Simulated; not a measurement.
# Sharvin conductance of Th (Im-3m)

Wanted: the ballistic conductance of Th (Im-3m) along low-index directions, as a figure of merit for narrow wires.

Calculated with an electronic-structure code; plane-wave DFT, PBEsol, PAW files; ballistic transport by layer matching (Landauer), zero bias.

This is not the structure that Th takes at ambient pressure and room temperature (fcc); it is a model or a phase of other conditions.

**1. The starting structure**

The structure is cubic, space group Im-3m (No. 229). The conventional cell has a = 4.037 Å, b = 4.037 Å, c = 4.037 Å, α = 90.00°, β = 90.00°, γ = 90.00°. Nearest to Th lie 8 Th at 3.50 Å.

As a file:

```cif
data_structure
_symmetry_space_group_name_H-M 'Im-3m'
_symmetry_Int_Tables_number 229
_cell_length_a 4.0372
_cell_length_b 4.0372
_cell_length_c 4.0372
_cell_angle_alpha 90.000
_cell_angle_beta 90.000
_cell_angle_gamma 90.000
_cell_volume 65.80
loop_
_atom_site_label
_atom_site_type_symbol
_atom_site_symmetry_multiplicity
_atom_site_Wyckoff_symbol
_atom_site_fract_x
_atom_site_fract_y
_atom_site_fract_z
_atom_site_occupancy
Th1 Th 2 a 0.00000 0.00000 0.00000 1
```

**2. Ground state**

A single point of the primitive cell comes first: the pressure and the density of states show where the cell and the Fermi level stand, and the states by energy give velocity sums over the whole Fermi surface.

File input.yaml:

```yaml
crystal:
  lattice:
    - [-2.0186147224, 2.0186147224, 2.0186147224]
    - [2.0186147224, -2.0186147224, 2.0186147224]
    - [2.0186147224, 2.0186147224, -2.0186147224]
  atoms:
    - { symbol: Th, position: [0.0, 0.0, 0.0] }
hamiltonian:
  xc: pbesol
scf:
  occupations: { method: fermi_dirac, width: 0.1 }
kpoints:
  mp_grid: { grid: [14, 14, 14] }
output:
  states_by_energy: { minimum_broadening: 0.025 }
  dos: { projected: false, e_range: [-8, 6], de: 0.05 }
  forces: true
  stress: true
```

On the command line:

```sh
$ dft run input.yaml --threads 8 --pin off --max-ram 15360MiB --backend cpu --events-out ev --progress --plain --runs-dir out
```

Numbers of over 12 decimals in the logs are rounded to 6 here.

Log:

```text
Engine: dft, aarch64-unknown-linux-gnu
Pseudopotentials: kind: paw
Pseudopotential: Th, paw, valence charge 12, recommended cutoff 420 eV (normal), Th.paw
Functional definition: PBEsol
  exchange = pbesol_x
  correlation = pbesol_c
Crystal: 1 atoms, lattice volume = 32.902 Å³
Basis set: ecut = 420 eV, 627 PW (Γ), exchange–correlation on 48×48×48 points (8 copies of the dense FFT grid, shifted against one another)
Bands: 10, of which v1, the nominal top of the filled ones, is band 6 counted from 1 (5 counted from 0)
Symmetry: 48 space group operations
Space group: Im-3m (ITA 229), of the structure as read, at distance tolerance 3.2e-5 Å
k-points: 104 of 2744
Non-local potential: Th, projectors of the file, l = 0: 3, l = 1: 2, l = 2: 2, l = 3: 3
PAW form: soft (Blöchl's): semilocal exchange-correlation on the pseudo side does not see the compensation charge
PAW frozen core: Th, regenerated for the run's functional, and the local potential with it (the file was generated under x = pbe(κ = 0.804, μ = 0.219515), c = pbe(β = 0.066725))
PAW one-centre angular grid: Th, 590 points (default); XC on 64 Gauss nodes
Initial density: superposition of atomic densities (neutral atoms: chi_scale 0, normalization atom), corrected by the library's trained network
Initial wavefunctions: pseudopotential atomic-orbital guess
Functional: x = pbesol(κ = 0.804, μ = 0.123457), c = pbesol(β = 0.046)
SCF iter   1: F=—  HF=-13055.972509 eV  |F-HF|=—  |Δ(HF+E_count)|=         —  Δρ=2.79e-3  dr2=7.87e-4  ethr=1.77e-3  ⟨swp⟩=4.1  Hψ=5223  notcnv=0
preconditioner: auto → Kerker (q_TF=auto, 2.306 Å⁻¹)  [metal: Δε(μ)=0.040 eV  Ē_g=12.451 eV  σ=0.100 eV  W_gap=0.10  n_scr=12 (ndim 8)  ℏωp=20.5 eV  f_vac=0.000  D(μ)=1.88/eV (n_scr^D=18)]
SCF iter   2: F=—  HF=-13055.972886 eV  |F-HF|=—  |Δ(HF+E_count)|=   3.77e-4  Δρ=1.58e-3  dr2=2.64e-4  ethr=6.56e-6  ⟨swp⟩=2.5  Hψ=2384  notcnv=0
SCF iter   3: F=—  HF=-13055.972992 eV  |F-HF|=—  |Δ(HF+E_count)|=   1.06e-4  Δρ=1.02e-4  dr2=2.89e-6  ethr=2.20e-6  ⟨swp⟩=1.8  Hψ=1221  notcnv=0
SCF iter   4: F=—  HF=-13055.972991 eV  |F-HF|=—  |Δ(HF+E_count)|=   1.36e-6  Δρ=2.37e-5  dr2=1.48e-7  ethr=2.41e-8  ⟨swp⟩=2.0  Hψ=1730  notcnv=0
iter 5 did not close the SCF: its close was put off for the readings that it lacked (scf_convergence_deferred on its scf_iter line)
SCF iter   5: F=-13055.972991 eV  HF=-13055.972991 eV  |F-HF|=3.06e-9  |Δ(HF+E_count)|=   1.78e-8  Δρ=7.06e-6  dr2=1.27e-8  ethr=1.23e-9  ⟨swp⟩=1.8  Hψ=1422  notcnv=0
SCF iter   6: F=-13055.972991 eV  HF=-13055.972991 eV  |F-HF|=1.84e-10  |Δ(HF+E_count)|=  6.71e-10  Δρ=1.43e-6  dr2=3.56e-10  ethr=1.06e-10  ⟨swp⟩=2.3  Hψ=3705  notcnv=0
the search or the solves at the SCF's close seem to have found levels that the self-consistency loop had missed (the run counts 1). By its estimate they hold under 1e-12 electrons; where the run keeps them, the occupations were computed again with them
SCF 1 converged in 6 iterations: F = -13055.972991 eV  dr2 = 3.56e-10
  greatest PAW one-centre occupation: 0.980 electrons in one spin orbital (limit 2), on the Th atom at site 0 (counted from 0), in its partial waves of l = 0
NSCF: frozen V_eff on 8 k-points
SCF converged after 6 iterations
Free energy (F): -13055.972991 eV
Harris-Foulkes:  -13055.972991 eV  (|F-HF|=1.84e-10)
Internal energy: -13055.911026 eV  (E = F + TS)
E sigma→0 (E₀):  -13055.942008 eV
Entropy (-TS):   -0.061965 eV (-61.965 meV/atom)
Fermi energy:    15.058924 eV
--- Per-component energies (eV) ---
  E_band       = -6.563069
  E_kinetic    = 224.556471
  E_local      = -326.024218  (includes V_loc(G=0)·N_el)
  E_nonlocal   = 158.866422
  E_hartree    = 80.300542
  E_xc         = -385.769869
  E_vxc        = -177.728477  (∫ρ·V_xc dr)
  E_paw        = -11873.409975  (= ΣΔE_a)
  E_vpaw       = -46.834401  (= ΣTr[D̂ρ^β])
  E_aug_tail   = -0.000000  (compensation charges beyond the density's cutoff)
  E_ewald      = -934.567727
  E_core_change = 0.137329  (= ΣΔE_core)
  E_smearing   = -0.061965  (= −TS)
  E_closure    = 0.000000  (closes the sum)
  Σ components = -13055.972991   (vs F -13055.972991, Δ=0.00e0)
--- Forces (eV/Å), atoms counted from 1 ---
  atom   1  Th     0.00000000    -0.00000000    -0.00000000
  max |Σ_I F_I| component: 9.20e-31 eV/Å
--- Stress (GPa, compression-positive) ---
       -3.712315      -0.000000       0.000000
       -0.000000      -3.712315      -0.000000
       -0.000000       0.000000      -3.712315
  P = ⅓ Tr σ = -3.7123 GPa (-37.123 kbar)
--- Band table (eV; the first three rows and the last of 104) ---
  k-point 0: bands = ["-24.4652", "-1.2258", "-1.2258", "-1.2258", "10.3934", "16.1781", "16.1781", "16.1781", "16.4106", "16.4106"]
  k-point 1: bands = ["-24.4544", "-1.3631", "-1.2639", "-1.2277", "10.6298", "15.8007", "15.8490", "16.1678", "16.4792", "16.7135"]
  k-point 2: bands = ["-24.4242", "-1.7259", "-1.3686", "-1.2331", "11.2488", "15.3516", "15.4334", "16.1471", "16.6411", "16.9883"]
  k-point 103: bands = ["-24.0821", "-2.7322", "-2.7322", "-2.7322", "12.2838", "12.2838", "16.5547", "17.0592", "17.0592", "17.0592"]
```

The job ended after 19 s (8 threads of Arm Neoverse V2, shared host; peak memory 0.88 GiB; 2.1 min of CPU time).

This step gave:

- free energy: -13055.9730 eV
- energy at zero smearing: -13055.9420 eV
- Fermi energy: 15.06 eV
- pressure: -3.712 GPa

The density of states has structure finer than the step of the table below, so its rows give means over 0.2 eV, whole bins alone (the curve runs from -8 to 1.35 eV). Peaks (eV: height): -1.80: 1.88, -0.50: 4.00, 0.45: 2.30, 1.10: 3.70.

Cut short of the highest computed levels, where the bands run out. The density of states by energy, zero at the Fermi level; means over each step:

```tsv
energy (eV)	density of states (states/eV a cell)
-4.8	0
-4.6	0.00447
-4.4	0.0263
-4.2	0.0388
-4.0	0.0533
-3.8	0.0661
-3.6	0.0807
-3.4	0.0988
-3.2	0.121
-3.0	0.152
-2.8	0.305
-2.6	0.893
-2.4	1.06
-2.2	1.21
-2.0	1.39
-1.8	1.75
-1.6	1.61
-1.4	0.969
-1.2	0.493
-1.0	0.648
-0.8	1.17
-0.6	2.50
-0.4	3.04
-0.2	1.45
0.0	1.42
0.2	2.18
0.4	2.22
0.6	1.78
0.8	1.80
1.0	2.66
1.2	3.16
```

The pressure of -3.7 GPa shows that this functional would shrink the cell, by an amount that the stiffness sets; the lattice is kept as given.

**3. Current along the normal of (100)**

The cell is set up so that its first two vectors span the (100) plane. A perfect crystal passes every channel, so the count of right-moving states at the Fermi level is the result. The mesh across the current, 18×18, is finer than the density's, because channels open and close sharply across the zone. Energies from -0.27 to 0.27 eV in steps of 0.036 eV cover the slope of the Fermi function at 300 K, so the program can form a conductance.

System of this step: Th. Symmetry: Im-3m, No. 229, cubic system. The conventional cell has a = 4.037 Å, b = 4.037 Å, c = 4.037 Å, α = 90.00°, β = 90.00°, γ = 90.00°. Nearest to Th lie 8 Th at 3.50 Å. built on the (1 0 0) plane.

File input.yaml:

```yaml
crystal:
  lattice:
    - [4.0372294448, 0.0, 0.0]
    - [0.0, 4.0372294448, 0.0]
    - [0.0, 0.0, 4.0372294448]
  atoms:
    - { symbol: Th, position: [0.0, 0.0, 0.0] }
    - { symbol: Th, position: [0.5, 0.5, 0.5] }
hamiltonian:
  xc: pbesol
scf:
  occupations: { method: fermi_dirac, width: 0.1 }
kpoints:
  mp_grid: { grid: [10, 10, 10] }
output:
  transmission:
    leads: [[0, 0]]
    kmesh: [18, 18]
    e_range: [-0.27, 0.27]
    de: 0.036
```

Log:

```text
[...]
Crystal: 2 atoms, lattice volume = 65.804 Å³
Basis set: ecut = 420 eV, 1309 PW (Γ)
Bands: 16, of which v1, the nominal top of the filled ones, is band 12 counted from 1 (11 counted from 0)
Symmetry: 96 space group operations
[...]
k-points: 56 of 1000
[...]
SCF iter   1: F=—  HF=-26111.948079 eV  |F-HF|=—  |Δ(HF+E_count)|=         —  Δρ=2.74e-3  dr2=1.45e-3  ethr=1.77e-3  ⟨swp⟩=4.9  Hψ=4183  notcnv=0
[...]
SCF iter   6: F=-26111.948082 eV  HF=-26111.948082 eV  |F-HF|=2.95e-10  |Δ(HF+E_count)|=   4.44e-9  Δρ=1.32e-6  dr2=9.84e-10  ethr=9.31e-11  ⟨swp⟩=1.9  Hψ=3027  notcnv=0
SCF 1 converged in 6 iterations: F = -26111.948082 eV  dr2 = 9.84e-10
[...]
transmission: 48 of 440 steps passed
transmission: 88 of 440 steps passed
[...]
transmission: 440 of 440 steps passed
SCF converged after 6 iterations
Free energy (F): -26111.948082 eV
[...]
Internal energy: -26111.825434 eV  (E = F + TS)
E sigma→0 (E₀):  -26111.886758 eV
Entropy (-TS):   -0.122648 eV (-61.324 meV/atom)
Fermi energy:    15.044744 eV
[...]
--- Band table (eV; the first three rows and the last of 56) ---
  k-point 0: bands = [... 8 lower, 10.3934, 12.2838, 12.2838, 16.1770, 16.1770, 16.1770, 16.4102, 16.4102]
  k-point 1: bands = [... 8 lower, 10.6275, 12.3515, 12.4849, 15.8909, 15.8909, 16.0349, 16.4003, 16.5421]
  k-point 2: bands = [... 8 lower, 11.2756, 12.5528, 13.0421, 15.6404, 15.6404, 15.6439, 16.3788, 16.5111]
  k-point 55: bands = [... 8 lower, 15.6201, 15.6201, 15.6201, 15.6201, 15.6201, 15.6201, 16.7009, 16.7009]
--- Transmission ---
  basis      : 145 plane waves across, 8 finite elements along
  points     : 55, standing for a mesh of 18 x 18
  filling    : by the input's occupations and mesh, since the crystals that have channels conduct as metals do. If one of these is a semiconductor, that mesh has misplaced its level
  energies   : 16 from -0.270000 to 0.270000 eV about the Fermi level, 0.036000 eV apart; the leads are filled to 0.000000 eV, and channels, transmission and decay are at 0.018000 eV
  crystal 0  : Th2, at the sites [0, 0], period 4.0372 Å: whole cells are its period
    offset         : up to 0.0000 Å between an atom of the period and one for which it stands
    filled         : 18.1 meV under the level at which it is neutral
    channels       : 2.287037e0 a spin
    conductance    : 1.0522e15 S/m² at 300 K; may be off by some 0.0 % by where its bands' edges are placed, 15.3 % from the k-mesh, 3.1 % from the distance to neutral
    slowest decay  : 0.0126 /Å at (0.3889, 0.1667)
```

The job ended after 69 s (8 threads; peak memory 0.58 GiB).

This step gave:

```
free energy                                : -26111.9481 eV
energy at zero smearing                    : -26111.8868 eV
Fermi energy                               : 15.04 eV
cell area                                  : 16.30 Å²
ballistic conductance of the lead          : 1.05e15 S/m²
estimated errors of the lead's conductance : 0, 15.3, 3.1 % (band edges, k-mesh, distance from neutral)
lead conductance per cell                  : 2.213 G₀
```

Per spin. Table of open channels, zone mean, lead by energy, zero at the Fermi level:

```tsv
energy (eV)	open channels, zone mean, lead
-0.270	2.32
-0.234	2.25
-0.198	2.13
-0.162	2.10
-0.126	2.02
-0.090	1.97
-0.054	1.99
-0.018	2.10
0.018	2.29
0.054	2.46
0.090	2.61
0.126	2.67
0.162	2.77
0.198	2.72
0.234	2.97
0.270	2.83
```

Open channels over k1 and k2. At -0.0180 eV from the Fermi level (the log's summary may quote the solved energy on the other side of it).

Ten even steps from '_' (0.00) to '@' (5.00):
```
%%%%%%==__::______%%______::__==%%%%
%%%%====**________%%________**====%%
%%====@@%%%%%%____%%____%%%%%%@@====
____**%%%%%%@@@@::**::@@@@%%%%%%**__
==::__%%%%%%@@@@::**::@@@@%%%%%%__::
______%%@@@@@@::::::::::@@@@@@%%____
________@@@@::::::::::::::@@@@______
________::::::::::::::::::::::______
%%%%%%%%****::::::::::::::****%%%%%%
________::::::::::::::::::::::______
________@@@@::::::::::::::@@@@______
______%%@@@@@@::::::::::@@@@@@%%____
==::__%%%%%%@@@@::**::@@@@%%%%%%__::
____**%%%%%%@@@@::**::@@@@%%%%%%**__
%%====@@%%%%%%____%%____%%%%%%@@====
%%%%====**________%%________**====%%
%%%%%%==__::______%%______::__==%%%%
%%%%%%%%__==______%%______==__%%%%%%
```
Columns: k1 (b1) from -0.5 to 0.444; rows upwards: k2 (b2) from -0.5 to 0.444.

K parallel (0, 0); listed up to 1.5 Å⁻¹. Im kz of the slowest decaying states against energy, zero at the Fermi level:

```tsv
energy (eV)	decay 1 (Å⁻¹)	decay 2 (Å⁻¹)	decay 3 (Å⁻¹)	decay 4 (Å⁻¹)
-0.270	0.132	0.429	1.15	1.38
-0.234	0.137	0.420	1.14	1.37
-0.198	0.141	0.410	1.13	1.36
-0.162	0.145	0.401	1.12	1.36
-0.126	0.148	0.391	1.11	1.35
-0.090	0.151	0.380	1.11	1.34
-0.054	0.154	0.369	1.10	1.34
-0.018	0.157	0.358	1.09	1.33
0.018	0.160	0.347	1.08	1.32
0.054	0.162	0.335	1.07	1.32
0.090	0.165	0.322	1.06	1.31
0.126	0.167	0.309	1.05	1.30
0.162	0.169	0.295	1.04	1.29
0.198	0.170	0.280	1.03	1.29
0.234	0.172	0.264	1.01	1.28
0.270	0.173	0.247	1.00	1.27
```

The program's largest error estimate for it is 15 %, from the k-mesh.

By hand: G/A = G0 N/A = 7.748×10⁻⁵ S × 2.213 / 16.30×10⁻²⁰ m² = 1.05×10¹⁵ S/m², with N the thermal mean of the channels per spin.

**4. Current along the normal of (110)**

The cell is set up so that its first two vectors span the (110) plane. A perfect crystal passes every channel, so the count of right-moving states at the Fermi level is the result.

This run holds the same structure in another cell (a 4.037 → 3.496 Å, b 4.037 → 3.496 Å, c 4.037 → 5.710 Å, γ 90.0 → 109.5°).

File input.yaml:

```yaml
crystal:
  lattice:
    - [3.4963432601, 0.0, 0.0]
    - [-1.1654477534, 3.2963840381, 0.0]
    - [0.0, 0.0, 5.7095046352]
  atoms:
    - { symbol: Th, position: [0.0, 0.0, 0.0] }
    - { symbol: Th, position: [0.5, 0.5, 0.5] }
hamiltonian:
  xc: pbesol
scf:
  occupations: { method: fermi_dirac, width: 0.1 }
kpoints:
  mp_grid: { grid: [12, 12, 7] }
output:
  transmission:
    leads: [[0, 0]]
    kmesh: [22, 22]
    e_range: [-0.27, 0.27]
    de: 0.036
```

Log:

```text
[...]
Crystal: 2 atoms, lattice volume = 65.804 Å³
Basis set: ecut = 420 eV, 1281 PW (Γ)
Bands: 16, of which v1, the nominal top of the filled ones, is band 12 counted from 1 (11 counted from 0)
Symmetry: 16 space group operations
[...]
k-points: 172 of 1008
[...]
SCF iter   1: F=—  HF=-26111.955814 eV  |F-HF|=—  |Δ(HF+E_count)|=         —  Δρ=2.70e-3  dr2=1.37e-3  ethr=1.77e-3  ⟨swp⟩=4.8  Hψ=12847  notcnv=0
[...]
SCF iter   6: F=-26111.955565 eV  HF=-26111.955565 eV  |F-HF|=2.51e-10  |Δ(HF+E_count)|=   1.14e-9  Δρ=1.34e-6  dr2=9.15e-10  ethr=1.03e-10  ⟨swp⟩=2.0  Hψ=9918  notcnv=0
SCF 1 converged in 6 iterations: F = -26111.955565 eV  dr2 = 9.15e-10
[...]
transmission: 168 of 1596 steps passed
transmission: 324 of 1596 steps passed
[...]
transmission: 1596 of 1596 steps passed
SCF converged after 6 iterations
Free energy (F): -26111.955565 eV
[...]
Internal energy: -26111.841630 eV  (E = F + TS)
E sigma→0 (E₀):  -26111.898597 eV
Entropy (-TS):   -0.113935 eV (-56.967 meV/atom)
Fermi energy:    15.052501 eV
[...]
--- Band table (eV; the first three rows and the last of 172) ---
  k-point 0: bands = [... 8 lower, 10.3933, 12.2016, 14.2759, 16.1758, 16.1762, 16.1765, 16.2292, 16.4098]
  k-point 1: bands = [... 8 lower, 10.6297, 12.2522, 14.3273, 15.7992, 15.8484, 16.1659, 16.2159, 16.4782]
  k-point 2: bands = [... 8 lower, 11.2487, 12.3630, 14.4792, 15.3503, 15.4331, 16.1411, 16.1453, 16.1833]
  k-point 171: bands = [... 8 lower, 13.0523, 13.2192, 13.7381, 14.7072, 15.3639, 15.4718, 15.8471, 16.0529]
--- Transmission ---
  basis      : 99 plane waves across, 12 finite elements along
  points     : 133, standing for a mesh of 22 x 22
[...]
crystal 0  : Th2, at the sites [0, 0], period 5.7095 Å: whole cells are its period
[...]
filled         : 10.7 meV under the level at which it is neutral
    channels       : 1.411157e0 a spin
[...]
slowest decay  : 0.0105 /Å at (-0.2273, 0.1364)
```

Elapsed: 1.7 min, on 8 threads; peak memory 0.5 GiB; 6.4 min of CPU time.

This step gave:

```
free energy                                : -26111.9556 eV
energy at zero smearing                    : -26111.8986 eV
Fermi energy                               : 15.05 eV
cell area                                  : 11.53 Å²
ballistic conductance of the lead          : 9.66e14 S/m²
estimated errors of the lead's conductance : 0, 11.8, 1.4 % (band edges, k-mesh, distance from neutral)
lead conductance per cell                  : 1.438 G₀
```

Per spin. Table of open channels, zone mean, lead by energy, zero at the Fermi level:

```tsv
energy (eV)	open channels, zone mean, lead
-0.270	1.54
-0.234	1.48
-0.198	1.49
-0.162	1.46
-0.126	1.32
-0.090	1.25
-0.054	1.34
-0.018	1.39
0.018	1.41
0.054	1.57
0.090	1.67
0.126	1.76
0.162	1.86
0.198	1.91
0.234	1.98
0.270	2.04
```

Open channels over k1 and k2. At -0.0180 eV from the Fermi level (the log's summary may quote the solved energy on the other side of it).

Ten even steps from '0' (0.00) to '9' (4.00):
```
0500000552000007055555
5050000555202220595555
5005000595222272559955
5000500555222222555955
5000050557222722555595
0000005222255222555550
9555552522227755222207
2559552272227775222720
0255572227227777272220
0022222222227777522220
0002225222222222522200
0022225777722222222220
0022272777722722275552
2027222577722272255955
9702222557722225255555
0055555222552222500000
5595555227222755050000
5559555222222555005000
5559955272222595000500
5555595022202555000050
0555550700000255000005
5055550920000029055550
```
Columns: k1 (b1) from -0.5 to 0.455; rows upwards: k2 (b2) from -0.5 to 0.455.

K parallel (0, 0); listed up to 1.5 Å⁻¹. Table of Im kz of the slowest decaying states by energy, zero at the Fermi level:

```tsv
energy (eV)	decay 1 (Å⁻¹)	decay 2 (Å⁻¹)	decay 3 (Å⁻¹)	decay 4 (Å⁻¹)
-0.270	0.162	0.541	0.794	1.31
-0.234	0.154	0.537	0.789	1.31
-0.198	0.146	0.533	0.783	1.31
-0.162	0.138	0.528	0.776	1.31
-0.126	0.128	0.524	0.770	1.30
-0.090	0.117	0.519	0.764	1.30
-0.054	0.105	0.515	0.757	1.30
-0.018	0.0905	0.510	0.751	1.30
0.018	0.0728	0.506	0.744	1.30
0.054	0.0483	0.501	0.737	1.30
0.090	0.496	0.730	1.30	1.35
0.126	0.491	0.723	1.30	1.34
0.162	0.486	0.715	1.30	1.33
0.198	0.481	0.707	1.30	1.33
0.234	0.475	0.699	1.30	1.32
0.270	0.470	0.691	1.30	1.31
```

The ballistic conductance of the lead is 9.7e14 S/m², 8.1 % under the 1.1e15 S/m² of the last finished run, within the error estimates, leads' steps apart, of 15 and 12 %.

(Continued in part 2 of 2.)

[Logs are printed without paths, hosts, clocks, repeated set-up lines and the standing remarks that a program may print on its own settings, such as how far it seeks lower states.]

[Hosts, paths, dates, database ids (printed as entryN), source tags and the programs' standing remarks are cut or masked in the printed files.]
